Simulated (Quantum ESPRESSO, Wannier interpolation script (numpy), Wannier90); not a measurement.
# Fe: Hall response at cheaper and tighter settings, part 2 of 3

Aim: repeat the whole chain for Fe with tighter settings, and see what each step buys.

Quantum ESPRESSO and Wannier90; PBE, plane waves, spinors with spin–orbit coupling; Wannier interpolation.

So far. Step 7 (Self-consistent run, Quantum ESPRESSO): The run ends ferromagnetic, in the typed pattern. Step 7 (Self-consistent run, Quantum ESPRESSO): Against the run before, the free energy moves by -389 meV an atom.

The database entry behind the starting cell differs from later determinations by our own check (an axis about 0.7 % long against later determinations), so it need not match the best structure at ambient conditions.

**8. Wannier90**

Level of this step: PBE plane-wave DFT on spinors with spin-orbit coupling, PseudoDojo norm-conserving fully relativistic potentials; Wannier functions (Wannier90).

Wannier90 is run for this member, with no localisation steps.

Input file w.win:

```
num_wann = 18
num_bands = 38
exclude_bands = 1-8
dis_win_max = 67.33
dis_froz_max = 20.27
dis_num_iter = 40
dis_conv_tol = 1e-7
dis_mix_ratio = 0.8
num_iter = 0
conv_tol = 1e-6
conv_window = 4
num_print_cycles = 50
guiding_centres = true
spinors = true
spn_formatted = true
write_u_matrices = true
begin projections
f=0.000000,0.000000,0.000000:s;p;d
end projections
begin unit_cell_cart
ang
 -1.44300000 1.44300000 1.44300000
 1.44300000 -1.44300000 1.44300000
 1.44300000 1.44300000 -1.44300000
end unit_cell_cart
begin atoms_frac
Fe 0.00000000 0.00000000 0.00000000
end atoms_frac
mp_grid = 7 7 7
begin kpoints
 0.0000000000 0.0000000000 0.0000000000
 0.0000000000 0.0000000000 0.1428571429
 0.0000000000 0.0000000000 0.2857142857
 ... (the rest of the uniform mesh)
end kpoints
```

Run with:

```sh
OMP_NUM_THREADS=1 mpirun -n 4 wannier90.x w > wannier90.out
```

What it wrote:

```text
[excerpt: banners, tables of k-points and intermediate centres left out]
                                    SYSTEM
                                    ------
                              Lattice Vectors (Ang)
                    a_1    -1.443000   1.443000   1.443000
                    a_2     1.443000  -1.443000   1.443000
                    a_3     1.443000   1.443000  -1.443000
                   Unit Cell Volume:      12.01874  (Ang^3)
                        Reciprocal-Space Vectors (Ang^-1)
                    b_1     0.000000   2.177126   2.177126
[...]
 All done: wannier90 exiting
```

Wannier90's subspace iteration was stopped at its cap, which is common practice; the check of the interpolation is the first test of the model.

Read from the output:

| Property | Result |
| --- | --- |
| gauge-invariant spread | 10.09 Å² |
| diagonal spread | 6.32e-5 Å² |
| off-diagonal spread | 8.282 Å² |
| total spread | 18.37 Å² |

Interpolated by postw90 (geninterp) along a path through the zone, the model misses the run's bands near the Fermi energy by 6.8 meV r.m.s. (54 meV at most).

**9. Berry-phase sums**

The same sums are made on Wannier90's model.

Input file berry.in:

```
seed = w
model = wannier90
reduce_mesh = true
fermi_energy = 17.27073
temperature = 300
threads = 4
electrons = 8
moments = -0.000 -0.000 2.402
meshes = 49 49 49  105 105 105  154 154 154
outer_window = 8.99 67.33
frozen_window = 8.99 20.27
broadening = 0.2
plane = -0.5 -0.5 -0.0  1 0 0  0 1 0
plane_points = 61
node_window = 0.2
node_mesh = 14
```

Run with:

```sh
python berry.py berry.in
```

What it wrote:

```text
Wannier interpolation of Berry-phase quantities

 bands 38, functions 18, k-points 343 (7 7 7), neighbours 12
 states in the outer window: 30 to 37; frozen: 10 to 12
 subspace: Omega_I = 10.0854 A^2 [...]; least singular value of the projections 2.43e-01; [...]; share on the trial orbitals 0.9845
 total spread 18.3670 A^2
   n      centre (A)                     spread (A^2)
   1    0.0000    0.0000    0.0000     1.6165
   2    0.0000    0.0000    0.0000     1.6668
   3    0.0000    0.0000    0.0000     1.5856
   4    0.0000    0.0000    0.0000     1.6289
   5    0.0000    0.0000    0.0000     1.5853
   6    0.0000    0.0000    0.0000     1.6289
[...]
sums are averaged over 16 operations of the point group (8 with time reversal)
 Fermi level of the model for 8 electrons at 300 K: 17.2499 eV (-21 meV from the typed one)
 model ready after 8 s

 anomalous Hall conductivity at the Fermi level (S/cm)
   mesh            T = 0: yz          zx          xy    |  T: yz          zx          xy       seconds   points summed
   49   49   49          0.0         0.0      -910.8  |         0.0         0.0      -836.1      13.6    117649
  105  105  105          0.0         0.0      -809.1  |         0.0         0.0      -793.7      11.5     98784
  154  154  154          0.0         0.0      -797.4  |         0.0         0.0      -795.3      32.9    286062
 mesh 49 49 49: spin Hall z:xy x:yz y:zx      37.3     682.0     697.2; orbital    1775.6    1720.6    1839.6; Nernst   0.000   0.000  -0.756
 mesh 105 105 105: spin Hall z:xy x:yz y:zx      23.1     644.5     655.2; orbital    1733.5    1768.8    1781.0; Nernst   0.000   0.000  -0.893
 mesh 154 154 154: spin Hall z:xy x:yz y:zx      24.2     662.9     670.6; orbital    1729.4    1765.1    1775.0; Nernst   0.000   0.000  -0.654
 largest part removed by the averaging on the shifted mesh 49 49 49 (noise of model and mesh): ahc 4, shc 190, ohc 83

 at the Fermi level, T = 300 K: states below 8.000, density of states 1.310 /eV a cell
 anomalous Nernst conductivity yz zx xy (A/(m K)):     0.000     0.000    -0.654
 plasma energies xx yy zz (eV):    6.227    6.227    6.198
 spin moment of the model (muB):    0.000    0.000    2.364
 orbital moment about the atoms (muB):   0.0000   0.0000   0.0613
 spin Hall conductivity ((hbar/e) S/cm); rows current, columns field
   x         0.0        0.0        0.0
             0.0        0.0      662.9
             0.0     -670.6        0.0
   y         0.0        0.0     -662.9
             0.0        0.0        0.0
           670.6        0.0        0.0
   z         0.0       24.2        0.0
           -24.2        0.0        0.0
             0.0        0.0        0.0
 orbital (atom-centred) Hall conductivity ((hbar/e) S/cm); rows current, columns field
   x         0.0        0.0        0.0
             0.0        0.0     1765.1
             0.0    -1775.0        0.0
   y         0.0        0.0    -1765.1
             0.0        0.0        0.0
          1775.0        0.0        0.0
   z         0.0     1729.4        0.0
         -1729.4        0.0        0.0
             0.0        0.0        0.0
[...]
curvature map on 61 x 61 points: largest |Omega| x y z (A^2)       32.5       32.5       76.1

 touching points of neighbouring bands within 0.2 eV: 28 found (3 s; the search isn't exhaustive)
    k (fractional)              lower band  E-EF (eV)  Chern number
   0.1564  -0.1564   0.1712        8       0.022 line or unresolved
  -0.1564   0.1564   0.1712        8       0.022 line or unresolved
   0.1260  -0.1260  -0.1169        8      -0.009 line or unresolved
  -0.1260   0.1260  -0.1169        8      -0.009 line or unresolved
  -0.4762   0.4762   0.2322        7       0.110 line or unresolved
   0.1009  -0.1009   0.0943        8      -0.010 line or unresolved
  -0.1009   0.1009   0.0943        8      -0.010 line or unresolved
   0.0846  -0.0846  -0.0812        8      -0.008 line or unresolved
  -0.0846   0.0846  -0.0812        8      -0.008 line or unresolved
  -0.4204   0.4204  -0.2119        7      -0.056 line or unresolved
   0.1638  -0.1638   0.1832        8       0.033 line or unresolved
  -0.1638   0.1638   0.1832        8       0.033 line or unresolved
  -0.0795   0.0795   0.0784        8      -0.007 line or unresolved
   0.1794  -0.1794   0.1618        8       0.030 line or unresolved
  -0.1794   0.1794   0.1618        8       0.030 line or unresolved
   0.2267  -0.2267   0.4537        7       0.062 line or unresolved
  -0.2267   0.2267   0.4537        7       0.062 line or unresolved
  -0.4723  -0.4723   0.4723        6      -0.019       +1
   0.0352   0.0352  -0.0352        9       0.036       -1
   0.1830  -0.1830  -0.1637        8       0.033 line or unresolved
  -0.1830   0.1830  -0.1637        8       0.033 line or unresolved
  -0.2323   0.2323   0.4766        7       0.111 line or unresolved
   0.2323  -0.2323   0.4766        7       0.111 line or unresolved
  -0.2334   0.2334   0.4843        7       0.120 line or unresolved
   0.2334  -0.2334   0.4843        7       0.120 line or unresolved
  -0.0352  -0.0352   0.0352        9       0.036       +1
  -0.4597   0.4597  -0.2285        7       0.078 line or unresolved
   0.4597  -0.4597  -0.2285        7       0.078 line or unresolved

 done after 71 s
```

Wall time 72 s (4 threads); peak memory 0.5 GiB.

Counting electrons on the dense mesh moves the Fermi energy by -21 meV from the typed one; the mesh and smearing of the self-consistent run and the miss of the model all enter. All sums of the script use the moved value.

The model follows the run's bands within 1.5 eV of the Fermi energy to 6.8 meV r.m.s. and 54 meV at worst, inside the 50 and 400 meV that were set as limits.

On the meshes from coarse to fine the Hall conductivity along the spin axis at 300 K reads -836, -794 and -795 S/cm. The last step changes it by under 1 %, so at the Fermi energy the sum has settled for this model.

On the meshes from coarse to fine the spin Hall component z:xy at 300 K reads 37, 23 and 24 (hbar/e) S/cm. The value is small, and the last step changes it by about 1.

**10. SCF on spinors, Quantum ESPRESSO**

The chain is run anew with the cutoff, the self-consistent mesh, the Wannier mesh and the top of the frozen window raised together, so their effects aren't told apart.

Starting order: parallel moments, majority spin along (0.00, 0.00, 1.00).

Input file scf.in:

```
&control
  calculation = 'scf', prefix = 'w', outdir = './tmp', pseudo_dir = './pseudo'
/
&system
  ibrav = 0, nat = 1, ntyp = 1
  ecutwfc = 90
  occupations = 'smearing', smearing = 'fd', degauss = 0.003675
  nbnd = 29
  noncolin = .true., lspinorb = .true.
  starting_magnetization(1) = 0.262, angle1(1) = 0.0000, angle2(1) = 0.0000
/
&electrons
  conv_thr = 1e-09, mixing_beta = 0.4, mixing_mode = 'plain', electron_maxstep = 100
/
CELL_PARAMETERS angstrom
 -1.44300000 1.44300000 1.44300000
 1.44300000 -1.44300000 1.44300000
 1.44300000 1.44300000 -1.44300000
ATOMIC_SPECIES
 Fe 1.0 Fe.upf
ATOMIC_POSITIONS crystal
 Fe 0.00000000 0.00000000 0.00000000
K_POINTS automatic
 13 13 13 0 0 0
```

Run with:

```sh
OMP_NUM_THREADS=1 mpirun -n 4 pw.x -nk 4 -in scf.in > scf.out
```

What it wrote:

```text
[excerpt: banner, timings and solver notes left out]
[banner, memory and clock lines left out]
     bravais-lattice index     =            0
     lattice parameter (alat)  =       4.7231  a.u.
     unit-cell volume          =      81.1065 (a.u.)^3
     number of atoms/cell      =            1
     number of atomic types    =            1
     number of electrons       =        16.00
[...]
xc contribution           =     -35.55802086 Ry
     ewald contribution        =    -170.82628139 Ry
     total magnetization       =     0.00    -0.00     2.46 Bohr mag/cell
     absolute magnetization    =     2.62 Bohr mag/cell
     convergence has been achieved in  12 iterations
     XML data file, charge density, pseudopotentials, collected wavefunctions
                                        0.00s GPU  (    2208 calls)
                                        0.00s GPU  (    2208 calls)
[key lines of the parts left out:]
!    total energy              =    -250.64500365 Ry
the Fermi energy is    17.2848 ev
```

It took 55 s on 4 MPI ranks; 3.6 min of CPU time.

Numbers from this step:

```
Fermi energy           : 17.28 eV
magnetization          : 0, 0, 2.46 μB
absolute magnetization : 2.62 μB
```

The run ends ferromagnetic, in the typed pattern.

Against the run before, the free energy moves by -51 meV an atom.

**11. Wannier90**

Wannier90 is run for this member, with no localisation steps.

w.win, as its differences from that of step 8:

```diff
@@ -3,4 +3,4 @@
 exclude_bands = 1-8
-dis_win_max = 67.33
-dis_froz_max = 20.27
+dis_win_max = 65.5
+dis_froz_max = 21.28
 dis_num_iter = 40
@@ -28,7 +28,7 @@
 end atoms_frac
-mp_grid = 7 7 7
+mp_grid = 8 8 8
 begin kpoints
  0.0000000000 0.0000000000 0.0000000000
- 0.0000000000 0.0000000000 0.1428571429
- 0.0000000000 0.0000000000 0.2857142857
+ 0.0000000000 0.0000000000 0.1250000000
+ 0.0000000000 0.0000000000 0.2500000000
  ... (the rest of the uniform mesh)
```

Run with:

```sh
OMP_NUM_THREADS=1 mpirun -n 4 wannier90.x w > wannier90.out
```

What it wrote:

```text
[excerpt: banners, tables of k-points and intermediate centres left out]
                                    SYSTEM
                                    ------
                              Lattice Vectors (Ang)
                    a_1    -1.443000   1.443000   1.443000
                    a_2     1.443000  -1.443000   1.443000
                    a_3     1.443000   1.443000  -1.443000
                   Unit Cell Volume:      12.01874  (Ang^3)
                        Reciprocal-Space Vectors (Ang^-1)
                    b_1     0.000000   2.177126   2.177126
[...]
 All done: wannier90 exiting
```

Wannier90's subspace iteration was stopped at its cap, which is common practice; the check of the interpolation is the first test of the model.

Read from the output:

* gauge-invariant spread: 10.49 Å²
* diagonal spread: 7.72e-6 Å²
* off-diagonal spread: 8.664 Å²
* total spread: 19.16 Å²

Interpolated by postw90 (geninterp) along a path through the zone, the model misses the run's bands near the Fermi energy by 2.8 meV r.m.s. (21 meV at most).

(Continued in part 3 of 3.)

[Logs and program files are shortened in this print: banners, set-up blocks, solver, clock and traceback lines can be left out without a mark of their own.]

[Logs are printed without paths, hosts, clocks, repeated set-up lines and the standing remarks that a program may print on its own settings, such as how far it seeks lower states.]

[Hosts, paths, dates, database ids (printed as entryN), source tags and the programs' standing remarks are cut or masked in the printed files.]

[Where a cell is said to come from a database of computed structures, the database is the Materials Project.]

[Lattice constants of own cells that a recipe calls measured were typed without a cited source.]

[This study's Quantum ESPRESSO runs used version 7.5.]
